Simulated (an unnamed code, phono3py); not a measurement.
# CaF2 (Fluorite, Fm-3m): solver, mesh and scattering choices in phono3py, part 5 of 5

Aim: with force constants in hand, see how mesh, solver, isotopes and boundaries change the conductivity of CaF2 (Fluorite).

Experimental results on record:
- thermal conductivity 9.76 W/m/K near room temperature (given in “Predicting the lattice thermal conductivity of solids by solving the Boltzmann transport equation: AFLOW - AAPL an automated, accurate and efficient framework”, 2017, arXiv:1611.05481)

phono3py 4.10.0; DFT LDA, scalar-relativistic, plane waves, PAW; phono3py on the unnamed code's force constants.

So far, κ at 300 K (W/m/K): step 2 (relaxation-time solution) 14.4; step 17 (Gaussian smearing, third order supercell 3×3×3, supercell 6×6×6) 14.5; step 18 (Gaussian smearing, third order supercell 3×3×3, supercell 6×6×6 (run 2)) 13.9; step 20 (without the dipole term, third order supercell 3×3×3, supercell 6×6×6) 14.6; step 21 (a changed mass, third order supercell 3×3×3, supercell 6×6×6) 9.36.

## 22. Mass disorder, third order supercell 3×3×3, supercell 6×6×6

A typed mass variance takes the place of the natural one on the sites of one element, as a model of more or less disorder.

The input, phono3py.yaml:

```yaml
phono3py:
  version: "4.10.0"
  frequency_unit_conversion_factor: 15.633302
  symmetry_tolerance: 1.00000e-05

physical_unit:
  atomic_mass: "AMU"
  length: "angstrom"

space_group:
  type: "Fm-3m"
  number: 225
  Hall_symbol: "-F 4 2 3"

primitive_matrix:
- [  1.000000000000000,  0.000000000000000,  0.000000000000000 ]
- [  0.000000000000000,  1.000000000000000,  0.000000000000000 ]
- [  0.000000000000000,  0.000000000000000,  1.000000000000000 ]

supercell_matrix:
- [   3,   0,   0 ]
- [   0,   3,   0 ]
- [   0,   0,   3 ]

# [primitive_cell block left out]
unit_cell:
  lattice:
  - [     0.000000000000000,     2.662982347800000,     2.662982347800000 ] # a
  - [     2.662982347800000,     0.000000000000000,     2.662982347800000 ] # b
  - [     2.662982347800000,     2.662982347800000,     0.000000000000000 ] # c
  points:
  - symbol: Ca # 1
    coordinates: [  0.000000000000000,  0.000000000000000,  0.000000000000000 ]
    mass: 40.078000
    reduced_to: 1
  - symbol: F # 2
    coordinates: [  0.250000000000000,  0.250000000000000,  0.250000000000000 ]
    mass: 18.998403
    reduced_to: 2
  - symbol: F # 3
    coordinates: [  0.750000000000000,  0.750000000000000,  0.750000000000000 ]
    mass: 18.998403
    reduced_to: 3

# [supercell block left out]
phonon_supercell_matrix:
- [   6,   0,   0 ]
- [   0,   6,   0 ]
- [   0,   0,   6 ]

# [phonon_primitive_cell block left out]
# [phonon_supercell block left out]
nac:
  born_effective_charge:
  - # 1 (Ca)
    - [  2.380646488615054,  0.000000000000000,  0.000000000000000 ]
    - [  0.000000000000000,  2.380646488615054,  0.000000000000000 ]
    - [  0.000000000000000,  0.000000000000000,  2.380646488615054 ]
  - # 2 (F)
    - [ -1.190323244307527,  0.000000000000000,  0.000000000000000 ]
    - [  0.000000000000000, -1.190323244307527,  0.000000000000000 ]
    - [  0.000000000000000,  0.000000000000000, -1.190323244307527 ]
  - # 3 (F)
    - [ -1.190323244307527,  0.000000000000000,  0.000000000000000 ]
    - [  0.000000000000000, -1.190323244307527,  0.000000000000000 ]
    - [  0.000000000000000,  0.000000000000000, -1.190323244307527 ]
  dielectric_constant:
    - [  2.369497938659222,  0.000000000000000,  0.000000000000000 ]
    - [  0.000000000000000,  2.369497938659222,  0.000000000000000 ]
    - [  0.000000000000000,  0.000000000000000,  2.369497938659222 ]
  unit_conversion_factor: 14.399645
```

Launch:

```bash
> phono3py phono3py.yaml --mesh 21 21 21 --br --isotope --mv 0.001 0 0 --ts 100 150 200 300 400 500 600 800
```

What it wrote:

```text
[banner, memory and clock lines left out]
Rust backend (phonors) using rayon (16 threads).
Running in phono3py.load mode.
Spglib version 2.8.0
----------------------------- General settings -----------------------------
Run mode: conductivity-RTA
HDF5 data compression filter: gzip
Crystal structure was read from "phono3py.yaml".
Supercell (dim): [3 3 3]
Phonon supercell (dim-fc2): [6 6 6]
Primitive matrix:
  [1. 0. 0.]
  [0. 1. 0.]
  [0. 0. 1.]
Spacegroup: Fm-3m (225)
Use -v option to watch primitive cell, unit cell, and supercell structures.
NAC parameters were read from "phono3py.yaml".
fc3 was read from "fc3.hdf5".
fc2 was read from "fc2.hdf5".
----------------------------- Force constants ------------------------------
Max drift of fc3: -0.00000000 (xzx) -0.00000000 (xzx) -0.00000000 (xxz)
Max drift of fc2: -0.00000000 (zz) -0.00000000 (zz)
--------------------------- Calculation settings ---------------------------
Non-analytical term correction (NAC): True
NAC unit conversion factor:  14.39964
BZ integration: Tetrahedron-method
Temperature:  100.0  150.0  200.0  300.0  400.0 ... 800.0
Cutoff frequency: 0.01
Mesh sampling: [ 21 21 21 ]
Generating grid system ... [ 21 21 21 ]
fc3-r2q-transformation over three atoms: True
--------------------------- Phonon calculations ----------------------------
  PRB 50, 13035(R) (1994), PRB 55, 10355 (1997)
  G-cutoff distance: 1.24, Number of G-points: 307, Lambda: 0.20
Running harmonic phonon calculations...
-------------------- Lattice thermal conductivity (RTA) --------------------
Running heat capacity calculations...
Running velocity calculations...
Running isotope scattering calculations with tetrahedron method...
======================= Grid point 0 (1/286) =======================
q-point: ( 0.00  0.00  0.00)
Boundary mean free path (millimeter): 1000.000
Mass variance parameters: 1.00e-03 0.00e+00 0.00e+00
Number of triplets: 286
Frequency     group velocity (x, y, z)     |gv|
  -0.000   (   0.000    0.000    0.000)    0.000
   0.000   (   0.000    0.000    0.000)    0.000
   0.000   (   0.000    0.000    0.000)    0.000
   8.321   (   0.000    0.000    0.000)    0.000
   8.321   (   0.000    0.000    0.000)    0.000
   8.321   (   0.000    0.000    0.000)    0.000
  10.162   (   0.000    0.000    0.000)    0.000
  10.162   (   0.000    0.000    0.000)    0.000
  10.162   (   0.000    0.000    0.000)    0.000
======================= Grid point 1 (2/286) =======================
q-point: ( 0.05  0.00  0.00)
Boundary mean free path (millimeter): 1000.000
Mass variance parameters: 1.00e-03 0.00e+00 0.00e+00
Number of triplets: 891
Frequency     group velocity (x, y, z)     |gv|
   0.619   ( -22.942   22.942   22.942)   39.737
   0.619   ( -22.942   22.942   22.942)   39.737
   1.033   ( -38.431   38.431   38.431)   66.564
   8.323   (  -0.173    0.173    0.173)    0.300
   8.323   (  -0.173    0.173    0.173)    0.300
  10.147   (   1.143   -1.143   -1.143)    1.979
  10.148   (   1.049   -1.049   -1.049)    1.817
[...]
[283 grid points left out]
======================= Grid point 2458 (286/286) =======================
q-point: ( 0.71  0.48  0.24)
Boundary mean free path (millimeter): 1000.000
Mass variance parameters: 1.00e-03 0.00e+00 0.00e+00
Number of triplets: 2431
Frequency     group velocity (x, y, z)     |gv|
[...]
5.620   (  -0.000   -0.729   -2.192)    2.310
   6.127   (   0.000    0.374    8.670)    8.678
   7.792   (  -0.000   26.337   -0.117)   26.338
   8.019   (   0.000  -13.683   -7.676)   15.689
   8.749   (   0.000   17.315    1.135)   17.352
   8.956   (  -0.000  -27.356    1.003)   27.374
  10.930   (  -0.000    1.725    1.767)    2.470
  11.689   (   0.000   -2.212   -0.310)    2.233
=================== End of collection of collisions ===================
----------- Thermal conductivity (W/m-k) with tetrahedron method -----------
#  T(K)        xx         yy         zz         yz         xz         xy
  100.0      51.480     51.480     51.480      0.000     -0.000     -0.000
  150.0      29.383     29.383     29.383      0.000     -0.000     -0.000
  200.0      21.312     21.312     21.312      0.000     -0.000     -0.000
  300.0      14.080     14.080     14.080      0.000     -0.000     -0.000
  400.0      10.584     10.584     10.584      0.000     -0.000     -0.000
  500.0       8.492      8.492      8.492      0.000     -0.000     -0.000
  600.0       7.094      7.094      7.094      0.000     -0.000     -0.000
  800.0       5.339      5.339      5.339      0.000     -0.000     -0.000

Thermal conductivity related properties were written into
"kappa-m212121.hdf5".
Summary of calculation was written in "phono3py.yaml".
```

Run time: 2.6 min. Hardware: 16 threads of Arm Neoverse N1, shared host; peak memory 0.43 GiB.

Numbers from this step:

| Property | Result |
| --- | --- |
| κ at 300 K | 14.08 W/m/K |
| κ xx, yy, zz at 300 K | 14.08, 14.08, 14.08 W/m/K |

W/m/K. Kappa, by row:

```
T (K)     xx     yy     zz  yz  xz  xy
  100  51.48  51.48  51.48   0   0   0
  150  29.38  29.38  29.38   0   0   0
  200  21.31  21.31  21.31   0   0   0
  300  14.08  14.08  14.08   0   0   0
  400  10.58  10.58  10.58   0   0   0
  500  8.492  8.492  8.492   0   0   0
  600  7.094  7.094  7.094   0   0   0
  800  5.339  5.339  5.339   0   0   0
```

κ at 300 K goes from 14.4 in the base run to 14.1 W/(m K).

## 23. An input with a fault, third order supercell 3×3×3, supercell 6×6×6

This input was changed on purpose, to see how the program answers.

phono3py.yaml is that of step 22.

Launch:

```bash
> phono3py phono3py.yaml --mesh 1 1 1 --br --ts 300
```

What it wrote:

```text
[banner, memory and clock lines left out]
Rust backend (phonors) using rayon (16 threads).
Running in phono3py.load mode.
Spglib version 2.8.0
----------------------------- General settings -----------------------------
Run mode: conductivity-RTA
HDF5 data compression filter: gzip
Crystal structure was read from "phono3py.yaml".
Supercell (dim): [3 3 3]
Phonon supercell (dim-fc2): [6 6 6]
Primitive matrix:
  [1. 0. 0.]
  [0. 1. 0.]
  [0. 0. 1.]
Spacegroup: Fm-3m (225)
Use -v option to watch primitive cell, unit cell, and supercell structures.
NAC parameters were read from "phono3py.yaml".
fc3 was read from "fc3.hdf5".
fc2 was read from "fc2.hdf5".
----------------------------- Force constants ------------------------------
Max drift of fc3: -0.00000000 (xzx) -0.00000000 (xzx) -0.00000000 (xxz)
Max drift of fc2: -0.00000000 (zz) -0.00000000 (zz)
--------------------------- Calculation settings ---------------------------
Non-analytical term correction (NAC): True
NAC unit conversion factor:  14.39964
BZ integration: Tetrahedron-method
Temperature:  300.0
Cutoff frequency: 0.01
Mesh sampling: [ 1 1 1 ]
Generating grid system ... [ 1 1 1 ]
fc3-r2q-transformation over three atoms: True
--------------------------- Phonon calculations ----------------------------
  PRB 50, 13035(R) (1994), PRB 55, 10355 (1997)
  G-cutoff distance: 1.24, Number of G-points: 307, Lambda: 0.20
Running harmonic phonon calculations...
-------------------- Lattice thermal conductivity (RTA) --------------------
Running heat capacity calculations...
Running velocity calculations...
======================= Grid point 0 (1/1) =======================
q-point: ( 0.00  0.00  0.00)
Boundary mean free path (millimeter): 1000.000
Number of triplets: 1
Frequency     group velocity (x, y, z)     |gv|
  -0.000   (   0.000    0.000    0.000)    0.000
   0.000   (   0.000    0.000    0.000)    0.000
   0.000   (   0.000    0.000    0.000)    0.000
   8.321   (   0.000    0.000    0.000)    0.000
   8.321   (   0.000    0.000    0.000)    0.000
   8.321   (   0.000    0.000    0.000)    0.000
  10.162   (   0.000    0.000    0.000)    0.000
  10.162   (   0.000    0.000    0.000)    0.000
  10.162   (   0.000    0.000    0.000)    0.000
=================== End of collection of collisions ===================
----------- Thermal conductivity (W/m-k) with tetrahedron method -----------
#  T(K)        xx         yy         zz         yz         xz         xy
  300.0       0.000      0.000      0.000      0.000      0.000      0.000

Thermal conductivity related properties were written into
"kappa-m111.hdf5".
Summary of calculation was written in "phono3py.yaml".
```

The job ended after 7.1 s (16 threads; peak memory 0.43 GiB).

The run finished. A setting was moved off its sound value on purpose, so it serves as a test and not as the result.

The fault put into the input: one q point.

## 24. Outcome

| Property | Result |
| --- | --- |
| κ at 300 K, RTA, natural isotopes, mesh 21×21×21 | 14.4 W/m/K |
| κ at 300 K, RTA, pure, mesh 21×21×21 | 14.6 W/m/K |
| κ at 300 K, LBTE, mesh 15×15×15 | 14.7 W/m/K |
| κ at 300 K, with coherences, mesh 21×21×21 | 14.9 W/m/K |
| κ at 300 K, no dipole term, mesh 21×21×21 | 14.6 W/m/K |

**Reading.** On these constants κ of CaF2 (Fluorite) at 300 K is 14.4 W/(m K) in the base run, by relaxation time; smearing and coherences move that between 13.9 and 14.9. The full solution gives 14.7 W/(m K) (phono3py, mesh 15×15×15). On the same constants and mesh the unnamed code's figure, which includes its coherence part, and phono3py's, which doesn't, differ by up to 9.7 %; with phono3py's own coherence part added, which is defined differently, the largest difference is 0.32 %. The last step of the mesh series (23 to 29) moves κ at 300 K by +1.2 %, while the coarsest mesh gives 75 % of the densest value. Normal processes make 50 % of the three-phonon scattering at 300 K, weighting modes by their heat capacity. A boundary length of 0.1 µm leaves 82 % of κ at 300 K. A boundary length of 100 µm leaves 100 % of κ at 300 K. Scaling the mass of F by 3 at fixed force constants, a model exercise, multiplies the isotope-free κ by 0.641. A mass variance of 0.001 on the Ca sites, typed in place of the natural one, gives 98 % of the base value. A measured thermal conductivity near room temperature is 9.76 W/m/K (arXiv:1611.05481); the calculated 14.7 W/m/K differs by +50 %. The relaxed cell is 7 % smaller in volume than the database cell, which stiffens most phonons and usually raises κ; no run here tested that. Four-phonon, defect and boundary scattering, which are left out, would lower the calculated value; thermal expansion is left out too. The cell of these runs is 7 % smaller in volume than the database cell; frequencies and all that rests on them shift with it.

[Logs are printed without paths, hosts, clocks, repeated set-up lines and the standing remarks that a program may print on its own settings, such as how far it seeks lower states.]

[Hosts, paths, dates, database ids (printed as entryN), source tags and the programs' standing remarks are cut or masked in the printed files.]

[A step with changed settings may run another functional than the one named; its input shows which.]
